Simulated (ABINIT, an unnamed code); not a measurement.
**MoSe2 (P6_3/mmc): G0W0 on several meshes in ABINIT**

Wanted: mesh dependence and cost of G0W0 for MoSe2 (P6_3/mmc).

Method: PBE and many-body steps on it, plane waves, in ABINIT 10.8.3.

The database entry behind the starting cell has ideal inner coordinates that were not refined, so it need not match the best structure at ambient conditions.

### Step 1. The starting structure

The structure is hexagonal, space group P6_3/mmc (No. 194). The conventional cell has a = 3.288 Å, b = 3.288 Å, c = 12.900 Å, α = 90.00°, β = 90.00°, γ = 120.00°. Mo has 6 Se at 2.49 Å nearest. Se has 3 Mo at 2.49 Å nearest. Farther neighbours and most contacts between anions are not listed.

The cell and positions come from the Crystallography Open Database and are kept as given unless a step says otherwise.

### Step 2. Empty states on the mesh, 6×6×1 mesh, 464 bands

This step: ABINIT 10.8.3; DFT, PBE, plane waves, norm-conserving pseudopotentials.

The sums over transitions need many empty states on a uniform mesh; this step solves for them.

run.abi reads:

```
acell 3*1.0 Angstrom
rprim 
  3.287999999975 0.000000000006 0.000000000000
  -1.643999999993 2.847491527619 0.000000000000
  0.000000000000 0.000000000000 12.900000000000
ntypat 2
znucl 42 34
natom 6
typat 1 1 2 2 2 2
xred 
  0.333333333333 0.666666666667 0.250000000000
  0.666666666667 0.333333333333 0.750000000000
  0.333333333333 0.666666666667 0.625000000000
  0.666666666667 0.333333333333 0.125000000000
  0.333333333333 0.666666666667 0.875000000000
  0.666666666667 0.333333333333 0.375000000000
pp_dirpath "pseudos"
pseudos "Mo.upf, Se.upf"
ecut 48
ngkpt 6 6 1
nshiftk 1
shiftk 0 0 0
kptopt 1
chksymbreak 0
iscf -2
irdden 1
istwfk *1
nband 464
nbdbuf 42
tolwfr 1e-09
nstep 60
prtvol 0
indata_prefix "in"
outdata_prefix "out"
tmpdata_prefix "tmp"
```

Command:

```bash
$ OMP_NUM_THREADS=1 mpirun -n 16 abinit run.abi > log
```

Numbers of over 12 decimals in the logs are rounded to 6 here.

Output:

```text
.Version 10.8.3 of ABINIT. v10.8.2 released Aug 2026.

 Symmetries : space group P6_3/m m c (#194); Bravais hP (primitive hexag.)
[... echo of the input left out ...]
== DATASET  1 ==================================================================
-   mpi_nproc: 16, omp_nthreads: 1 (-1 if OMP is not activated)
-    --> not optimal distribution: autoparal keyword recommended in input file <--

--- !DatasetInfo
iteration_state: {dtset: 1, }
dimensions: {natom: 6, nkpt: 7, mband: 464, nsppol: 1, nspinor: 1, nspden: 1, mpw: 12975, }
[...]
4.62012    4.62012    4.62533    4.62533    4.65374    4.65382    4.68530    4.68604
   4.69739    4.69899    4.70031    4.70216    4.70509    4.70831    4.71231    4.71831
 prteigrs : prtvol=0 or 1, do not print more k-points.

== END DATASET(S) ==============================================================
================================================================================

 -outvars: echo values of variables after computation  --------
            nband         464
             nkpt           7
          spgroup         194
 [... the other variables as echoed above ...]

 Calculation completed.
```

Run time: 13 min. Hardware: 16 MPI ranks of Intel Xeon 6975P-C (Granite Rapids), shared host; peak memory 2.2 GiB.

Numbers from this step:

- gap: 0.8933 eV
- k of the valence top: 0, 0, 0
- k of the conduction bottom: 0.3333, 0.3333, 0
- least direct gap: 1.376 eV
- k points computed: 7
- lowest point of the top converged band, above the valence top: 106.7911 eV

On this mesh the gap is 0.893 eV.

The density comes from a self-consistent run that is not shown.

### Step 3. Screening, 6×6×1 mesh, 209 bands, screening to 141.5 eV

The RPA dielectric matrix is built and inverted for each q.

This step: RPA screening on PBE, plane waves, norm-conserving pseudopotentials.

Changes to run.abi since step 2:

```diff
@@ -24,10 +24,11 @@
 chksymbreak 0
-iscf -2
-irdden 1
 istwfk *1
-nband 464
-nbdbuf 42
-tolwfr 1e-09
-nstep 60
-prtvol 0
+occopt 1
+irdwfk 1
+optdriver 3
+nband 209
+ecuteps 5.2
+inclvkb 2
+awtr 1
+symchi 1
 indata_prefix "in"
```

Output:

```text
.Version 10.8.3 of ABINIT. v10.8.2 released Aug 2026.

 Symmetries : space group P6_3/m m c (#194); Bravais hP (primitive hexag.)
[... echo of the input left out ...]
== DATASET  1 ==================================================================
-   mpi_nproc: 16, omp_nthreads: 1 (-1 if OMP is not activated)

--- !DatasetInfo
iteration_state: {dtset: 1, }
dimensions: {natom: 6, nkpt: 7, mband: 209, nsppol: 1, nspinor: 1, nspden: 1, mpw: 12975, }
cutoff_energies: {ecut:  48.0, pawecutdg:  -1.0, }
electrons: {nelect:   1.24000000E+02, charge:   0.00000000E+00, occopt:   1.00000000E+00, tsmear:   1.00000000E-02, }

 SCREENING: Calculation of the susceptibility and dielectric matrices

 Based on a program developped by R.W. Godby, V. Olevano, G. Onida, and L. Reining.
 Incorporated in ABINIT by V. Olevano, G.-M. Rignanese, and M. Torrent.
.Using double precision arithmetic ; gwpc =  8

[... cell and pseudopotentials left out ...]
--------------------------------------------------------------------------------

 ==== K-mesh for the wavefunctions ====
 Number of points in the irreducible wedge :     7
[... list of points left out ...]
 Together with 24 symmetry operations and time-reversal symmetry
 yields    36 points in the full Brillouin Zone.

 ==== Q-mesh for the screening function ====
 Number of points in the irreducible wedge :     7
[... list of points left out ...]
 Together with 24 symmetry operations and time-reversal symmetry
 yields    36 points in the full Brillouin Zone.

 setmesh: FFT mesh size selected  =    24x   24x  108
          total number of points  =        62208

 vcoul_init : cutoff-mode = AUXILIARY_FUNCTION
 q-points for optical limit:   1
     1)      0.000010    0.000020    0.000030

- screening: taking advantage of time-reversal symmetry
- Maximum band index for partially occupied states nbvw = 62
- Remaining bands to be divided among processors   nbcw = 147
- Number of bands treated by each node ~9

 Number of electrons calculated from density =  124.0000; Expected =  124.0000
 average of density, n =  0.152139
 r_s =    1.1620
 omega_plasma =   37.6250 [eV]

 calculating chi0 at frequencies [eV] :
  1    0.000000E+00    0.000000E+00
  2    0.000000E+00    3.762497E+01

--------------------------------------------------------------------------------
  q-point number  1        q = ( 0.000000, 0.000000, 0.000000) [r.l.u.]
--------------------------------------------------------------------------------
[... chi0 elements left out ...]
 For q-point:  0.000010 0.000020 0.000030
  dielectric constant =  15.7555
  dielectric constant without local fields =  17.5575

  Average fulfillment of the sum rule on Im[epsilon] for q-point    1 :     41.76  [%]
[... wings left out ...]
  q-point number  2        q = ( 0.166667, 0.000000, 0.000000) [r.l.u.]
--------------------------------------------------------------------------------
[... chi0 elements left out ...]
  Average fulfillment of the sum rule on Im[epsilon] for q-point    2 :     42.97  [%]

 [... 5 further q-points ...]
```

The job ended after 3.6 min (16 MPI ranks; peak memory 12 GiB; 58 min of CPU time).

This step gave:

```yaml
eps_infinity_with_local_fields_on_this_mesh_along_the_program_s_q_direction: 15.76
the_same_without_local_fields: 17.56
plasma_frequency: 37.62 eV
plane_waves_in_the_screening_matrix: 463
```

Local fields lower ε∞ by 10 %. On a Γ-centred mesh this coarse the value itself is usually too large, while a short band sum pulls it down.

### Step 4. 6×6×1

The self-energy is evaluated for the states that the input lists, and the levels follow from it, in one-shot runs by the linearised quasiparticle equation.

This step: G0W0 on PBE, plane waves, norm-conserving pseudopotentials.

Changes to run.abi since step 3:

```diff
@@ -27,8 +27,17 @@
 irdwfk 1
-optdriver 3
+optdriver 4
 nband 209
+gwcalctyp 0
+ecutsigx 48
+symsigma 1
+nkptgw 2
+kptgw 
+  0.0000000000 0.0000000000 0.0000000000
+  0.3333333333 0.3333333333 0.0000000000
+bdgw 
+  61 64
+  61 64
 ecuteps 5.2
-inclvkb 2
-awtr 1
-symchi 1
+irdscr 1
+ppmodel 1
 indata_prefix "in"
```

Output:

```text
.Version 10.8.3 of ABINIT. v10.8.2 released Aug 2026.

 Symmetries : space group P6_3/m m c (#194); Bravais hP (primitive hexag.)
[... echo of the input left out ...]
== DATASET  1 ==================================================================
-   mpi_nproc: 16, omp_nthreads: 1 (-1 if OMP is not activated)

--- !DatasetInfo
iteration_state: {dtset: 1, }
dimensions: {natom: 6, nkpt: 7, mband: 209, nsppol: 1, nspinor: 1, nspden: 1, mpw: 12975, }
cutoff_energies: {ecut:  48.0, pawecutdg:  -1.0, }
electrons: {nelect:   1.24000000E+02, charge:   0.00000000E+00, occopt:   1.00000000E+00, tsmear:   1.00000000E-02, }

 SIGMA: Calculation of the GW corrections

 Based on a program developped by R.W. Godby, V. Olevano, G. Onida, and L. Reining.
 Incorporated in ABINIT by V. Olevano, G.-M. Rignanese, and M. Torrent.
.Using double precision arithmetic ; gwpc =  8

[... cell and pseudopotentials left out ...]
--------------------------------------------------------------------------------

 ==== K-mesh for the wavefunctions ====
 Number of points in the irreducible wedge :     7
[... list of points left out ...]
 Together with 24 symmetry operations and time-reversal symmetry
 yields    36 points in the full Brillouin Zone.

 ==== Q-mesh for screening function ====
 Number of points in the irreducible wedge :     7
[... list of points left out ...]
 Together with 24 symmetry operations and time-reversal symmetry
 yields    36 points in the full Brillouin Zone.

 vcoul_init : cutoff-mode = AUXILIARY_FUNCTION
 q-points for optical limit:   1
     1)      0.000010    0.000020    0.000030
 setmesh: FFT mesh size selected  =    36x   36x  160
          total number of points  =       207360

 Number of electrons calculated from density =  124.0000; Expected =  124.0000
 average of density, n =  0.152139
 r_s =    1.1620
 omega_plasma =   37.6250 [eV]

 === KS Band Gaps ===
  >>>> For spin  1
   Minimum direct gap =   1.3759 [eV], located at k-point      :   0.3333  0.3333  0.0000
   Fundamental gap    =   0.8933 [eV], Top of valence bands at :   0.0000  0.0000  0.0000
                                       Bottom of conduction at :   0.3333  0.3333  0.0000
 SIGMA fundamental parameters:
 PLASMON POLE MODEL  1
 number of plane-waves for SigmaX                12965
 number of plane-waves for SigmaC and W            463
 number of plane-waves for wavefunctions         12965
 number of bands                                   209
 number of independent spin polarizations            1
 number of spinorial components                      1
 number of k-points in IBZ                           7
 number of q-points in IBZ                           7
 number of symmetry operations                      24
 number of k-points in BZ                           36
 number of q-points in BZ                           36
 number of frequencies for dSigma/dE                 9
 frequency step for dSigma/dE [eV]                0.25
 number of omega for Sigma on real axis              0
 max omega for Sigma on real axis  [eV]           0.00
 zcut for avoiding poles [eV]                     0.10

 EPSILON^-1 parameters (SCR file):
 dimension of the eps^-1 matrix on file            463
 dimension of the eps^-1 matrix used               463
 number of plane-waves for wavefunctions         12965
 number of bands                                   209
 number of q-points in IBZ                           7
 number of frequencies                               2
 number of real frequencies                          1
 number of imag frequencies                          1

 matrix elements of self-energy operator (all in [eV])

 Perturbative Calculation

--- !SelfEnergy_ee
iteration_state: {dtset: 1, }
kpoint     : [   0.000,    0.000,    0.000, ]
spin       : 1
KS_gap     :    2.414
QP_gap     :    2.800
Delta_QP_KS:    0.386
data: !SigmaeeData |
     Band     E0 <VxcDFT>   SigX SigC(E0)      Z dSigC/dE  Sig(E)    E-E0       E
       61   8.363 -14.862 -17.033   1.961   0.802  -0.247 -15.030  -0.169   8.195
       62   9.239 -16.961 -17.537   0.917   0.788  -0.270 -16.693   0.268   9.507
       63  11.653 -16.441 -12.097  -3.523   0.796  -0.256 -15.787   0.654  12.307
       64  11.653 -16.441 -12.097  -3.523   0.796  -0.256 -15.787   0.654  12.307

--- !SelfEnergy_ee
iteration_state: {dtset: 1, }
kpoint     : [   0.333,    0.333,    0.000, ]
spin       : 1
KS_gap     :    1.376
QP_gap     :    1.819
Delta_QP_KS:    0.443
data: !SigmaeeData |
     Band     E0 <VxcDFT>   SigX SigC(E0)      Z dSigC/dE  Sig(E)    E-E0       E
       61   8.583 -16.246 -16.767   0.837   0.787  -0.270 -15.997   0.249   8.832
       62   8.756 -16.754 -17.196   0.823   0.786  -0.272 -16.455   0.299   9.055
       63  10.132 -17.558 -13.413  -3.198   0.783  -0.276 -16.816   0.742  10.874
       64  10.132 -17.558 -13.413  -3.198   0.783  -0.276 -16.816   0.742  10.874

== END DATASET(S) ==============================================================
================================================================================

 -outvars: echo values of variables after computation  --------
           etotal      0.0000000000E+00
            nband         209
             nkpt           7
          spgroup         194
 [... the other variables as echoed above ...]

 Calculation completed.
```

It took 24 s on 16 MPI ranks; peak memory 5.8 GiB; 6.2 min of CPU time.

Numbers from this step:

```yaml
g0w0_gap_on_the_points_computed: 1.367 eV
starting_gap_on_the_mesh: 0.8933 eV
k_of_the_valence_top: 0, 0, 0
k_of_the_conduction_bottom: 0.3333, 0.3333, 0
z_at_the_valence_top: 0.788
z_at_the_conduction_bottom: 0.783
least_direct_g0w0_gap_on_the_computed_points: 1.819 eV
```

The gap on the mesh goes from 0.89 eV to 1.37 eV, a correction of +0.47 eV.

### Step 5. Empty states on the mesh, 3×3×1 mesh, 229 bands

This step: DFT, PBE, plane waves, norm-conserving pseudopotentials.

Changes to run.abi since step 4:

```diff
@@ -19,3 +19,3 @@
 ecut 48
-ngkpt 6 6 1
+ngkpt 3 3 1
 nshiftk 1
@@ -24,20 +24,10 @@
 chksymbreak 0
+iscf -2
+irdden 1
 istwfk *1
-occopt 1
-irdwfk 1
-optdriver 4
-nband 209
-gwcalctyp 0
-ecutsigx 48
-symsigma 1
-nkptgw 2
-kptgw 
-  0.0000000000 0.0000000000 0.0000000000
-  0.3333333333 0.3333333333 0.0000000000
-bdgw 
-  61 64
-  61 64
-ecuteps 5.2
-irdscr 1
-ppmodel 1
+nband 229
+nbdbuf 20
+tolwfr 1e-09
+nstep 60
+prtvol 0
 indata_prefix "in"
```

Output:

```text
.Version 10.8.3 of ABINIT. v10.8.2 released Aug 2026.

 Symmetries : space group P6_3/m m c (#194); Bravais hP (primitive hexag.)
[... echo of the input left out ...]
== DATASET  1 ==================================================================
-   mpi_nproc: 16, omp_nthreads: 1 (-1 if OMP is not activated)
-    --> not optimal distribution: autoparal keyword recommended in input file <--

--- !DatasetInfo
iteration_state: {dtset: 1, }
dimensions: {natom: 6, nkpt: 3, mband: 229, nsppol: 1, nspinor: 1, nspden: 1, mpw: 12966, }
[...]
2.43270    2.43860    2.43860    2.45735    2.46073    2.46737    2.47219    2.47356
   2.47356    2.49431    2.51179    2.51179    2.51200    2.51504    2.51505    2.51653
   2.51655    2.54720    2.54748    2.58082    2.59344
 prteigrs : prtvol=0 or 1, do not print more k-points.

== END DATASET(S) ==============================================================
================================================================================

 -outvars: echo values of variables after computation  --------
            nband         229
             nkpt           3
          spgroup         194
 [... the other variables as echoed above ...]

 Calculation completed.
```

The job ended after 3.7 min (16 MPI ranks; peak memory 1.5 GiB).

This step gave:

```
gap                                                           : 0.8933 eV
k of the valence top                                          : 0, 0, 0
k of the conduction bottom                                    : 0.3333, 0.3333, 0
least direct gap                                              : 1.376 eV
k points computed                                             : 3
lowest point of the top converged band, above the valence top : 56.1804 eV
```

On this mesh the gap is 0.893 eV.

### Step 6. Screening, 3×3×1 mesh, 209 bands, screening to 141.5 eV

This step: RPA screening on PBE, plane waves, norm-conserving pseudopotentials.

Changes to run.abi since step 5:

```diff
@@ -24,10 +24,11 @@
 chksymbreak 0
-iscf -2
-irdden 1
 istwfk *1
-nband 229
-nbdbuf 20
-tolwfr 1e-09
-nstep 60
-prtvol 0
+occopt 1
+irdwfk 1
+optdriver 3
+nband 209
+ecuteps 5.2
+inclvkb 2
+awtr 1
+symchi 1
 indata_prefix "in"
```

Output:

```text
.Version 10.8.3 of ABINIT. v10.8.2 released Aug 2026.

 Symmetries : space group P6_3/m m c (#194); Bravais hP (primitive hexag.)
[... echo of the input left out ...]
== DATASET  1 ==================================================================
-   mpi_nproc: 16, omp_nthreads: 1 (-1 if OMP is not activated)

--- !DatasetInfo
iteration_state: {dtset: 1, }
dimensions: {natom: 6, nkpt: 3, mband: 209, nsppol: 1, nspinor: 1, nspden: 1, mpw: 12966, }
cutoff_energies: {ecut:  48.0, pawecutdg:  -1.0, }
electrons: {nelect:   1.24000000E+02, charge:   0.00000000E+00, occopt:   1.00000000E+00, tsmear:   1.00000000E-02, }

 SCREENING: Calculation of the susceptibility and dielectric matrices

 Based on a program developped by R.W. Godby, V. Olevano, G. Onida, and L. Reining.
 Incorporated in ABINIT by V. Olevano, G.-M. Rignanese, and M. Torrent.
.Using double precision arithmetic ; gwpc =  8

[... cell and pseudopotentials left out ...]
--------------------------------------------------------------------------------

 ==== K-mesh for the wavefunctions ====
 Number of points in the irreducible wedge :     3
[... list of points left out ...]
 Together with 24 symmetry operations and time-reversal symmetry
 yields     9 points in the full Brillouin Zone.

 ==== Q-mesh for the screening function ====
 Number of points in the irreducible wedge :     3
[... list of points left out ...]
 Together with 24 symmetry operations and time-reversal symmetry
 yields     9 points in the full Brillouin Zone.

 setmesh: FFT mesh size selected  =    24x   24x  108
          total number of points  =        62208

 vcoul_init : cutoff-mode = AUXILIARY_FUNCTION
 q-points for optical limit:   1
     1)      0.000010    0.000020    0.000030

- screening: taking advantage of time-reversal symmetry
- Maximum band index for partially occupied states nbvw = 62
- Remaining bands to be divided among processors   nbcw = 147
- Number of bands treated by each node ~9

 Number of electrons calculated from density =  124.0000; Expected =  124.0000
 average of density, n =  0.152139
 r_s =    1.1620
 omega_plasma =   37.6250 [eV]

 calculating chi0 at frequencies [eV] :
  1    0.000000E+00    0.000000E+00
  2    0.000000E+00    3.762497E+01

--------------------------------------------------------------------------------
  q-point number  1        q = ( 0.000000, 0.000000, 0.000000) [r.l.u.]
--------------------------------------------------------------------------------
[... chi0 elements left out ...]
 For q-point:  0.000010 0.000020 0.000030
  dielectric constant =  18.5795
  dielectric constant without local fields =  21.0230

  Average fulfillment of the sum rule on Im[epsilon] for q-point    1 :     41.70  [%]
[... wings left out ...]
  q-point number  2        q = ( 0.333333, 0.000000, 0.000000) [r.l.u.]
--------------------------------------------------------------------------------
[... chi0 elements left out ...]
  Average fulfillment of the sum rule on Im[epsilon] for q-point    2 :     39.83  [%]

 [... 1 further q-points ...]
```

Wall time 64 s (16 MPI ranks); peak memory 6.7 GiB; 17 min of CPU time.

This step gave:

* ε∞ with local fields, on this mesh, along the program's q direction: 18.58
* the same without local fields: 21.02
* plasma frequency: 37.62 eV
* plane waves in the screening matrix: 463

(Continued in part 2 of 2.)

[Paths, hosts, dates, memory and timing lines, banners, echoed tables and standing remarks are left out of the program output.]

[Logs are printed without paths, hosts, clocks, repeated set-up lines and the standing remarks that a program may print on its own settings, such as how far it seeks lower states.]

[Runs of the session that timed out or met a known fault of the program may be left out.]

[Hosts, paths, dates, database ids (printed as entryN), source tags and the programs' standing remarks are cut or masked in the printed files.]

[G0W0 gaps are taken among the corrected bands and points alone; a level outside them can change the order at an edge.]

[Where the unnamed code stands beside ABINIT at settings called matched, ABINIT's density can come from a denser mesh and the files from another edition; pairs whose starting gaps differed by over 0.03 eV were left out, so agreement reads better than it is.]
